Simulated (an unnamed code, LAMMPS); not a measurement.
**What do other settings change for Zn2+ triflate in diethyl carbonate and gamma-butyrolactone at 300 K (155 atoms)?**

Density of this cell: 1.21 g/cm³. The cell holds 155 atoms: 43 C, 29 O, 74 H, 2 S, 6 F and 1 Zn. Cell: a = 12.110 Å, b = 12.110 Å, c = 12.110 Å, α = 90.0°, β = 90.0°, γ = 90.0°. 5 diethyl carbonate, 4 gamma-butyrolactone, 1 Zn2+, 2 triflate placed at random, at 1.21 g/cm³; overlaps pushed apart, then 10 ps at 550 K with divalent ions of Li, Roberts, Chakravorty and Merz (J. Chem. Theory Comput. 9, 2733 (2013)); MMFF94 bonds, angles, torsions, charges and radii (Halgren, J. Comput. Chem. 17, 490 (1996)) in harmonic and 12-6 forms; charges of ions scaled by 0.8. Snapshot after 30 ps at 300 K and fixed volume.

Geometry: as built.

Reference run: Kohn-Sham DFT, PBE+D3(BJ), PAW (set soft_2), plane waves (unnamed code), cutoff 420 eV, Γ point, fixed occupations.

| Quantity | Value |
| --- | --- |
| r.m.s. force component | 0.9798 eV/Å |
| pressure | 1.674 GPa |
| gap (highest filled to lowest empty level) | 3.189 eV |
| SCF cycles | 11 |
| time | 8.9 s on 8 threads of AMD EPYC 9R45 (Zen 5), shared host |

Q: Estimate how much each variant changes the results, and its time and memory.
- cutoff 300 eV
- functional RPBE+D3(BJ)
- accuracy high
- functional r2SCAN+D3(BJ) (500 eV)
- dispersion off
- scf.n_extra_bands = 4

Differences are against the plane-wave reference (Kohn-Sham DFT, PBE+D3(BJ), PAW (set soft_2), plane waves), whose r.m.s. force component is 0.980 eV/Å. Energies are set beside the reference only for runs with its functional, potentials and electron count. The program adds a Pulay correction for the finite basis to its stress, so pressure follows the cutoff otherwise than in a code without one. Times are for 8 threads of AMD EPYC 9R45 (Zen 5), shared host. The reference's time includes grids, which some other runs skip.

| run | Δ force, r.m.s. (meV/Å) | share of r.m.s. force (%) | Δ energy (meV/atom) | Δ pressure (GPa) | Δ gap (eV) | cycles | time | host memory (GiB) |
| --- | --- | --- | --- | --- | --- | --- | --- | --- |
| reference | - | - | - | - | - | 11 | 8.9 s | 2.4 |
| cutoff 300 eV | 108 | 11.0 | 168 | 0.907 | 0.0177 | 11 | 5.3 s | 1.7 |
| functional RPBE+D3(BJ) | 88.3 | 9.01 | - | 0.583 | -0.0189 | 11 | 7.7 s | 2.5 |
| accuracy high | 0.007 | 7.0e-4 | 0 | 0 | -1.0e-4 | 13 | 9 s | 2.6 |
| functional r2SCAN+D3(BJ) (500 eV) | 200 | 20.4 | - | -2.02 | 0.594 | 11 | 18 s | 5.0 |
| dispersion off | 7.94 | 0.810 | - | 0.658 | 0 | 11 | 6.9 s | 2.5 |
| scf.n_extra_bands = 4 | 0.009 | 0.001 | 0 | 0 | 0 | 12 | 4.8 s | 2.0 |

Among the changes of functional, dispersion, potentials or spin set against this reference, functional r2SCAN+D3(BJ) (500 eV) moves the forces most, by 200 meV/Å r.m.s. (20 %). Among numerical settings the force difference runs from 0.007 meV/Å (accuracy high) to 108 meV/Å (cutoff 300 eV). 

[Hosts, paths, dates, database ids (printed as entryN), source tags and the programs' standing remarks are cut or masked in the printed files.]

[The MMFF94 radii named for the starting cell were scaled by 0.96; in molecules described by MMFF94, hydrogen bound to N, O or S took a small fixed 12-6 site in their place.]
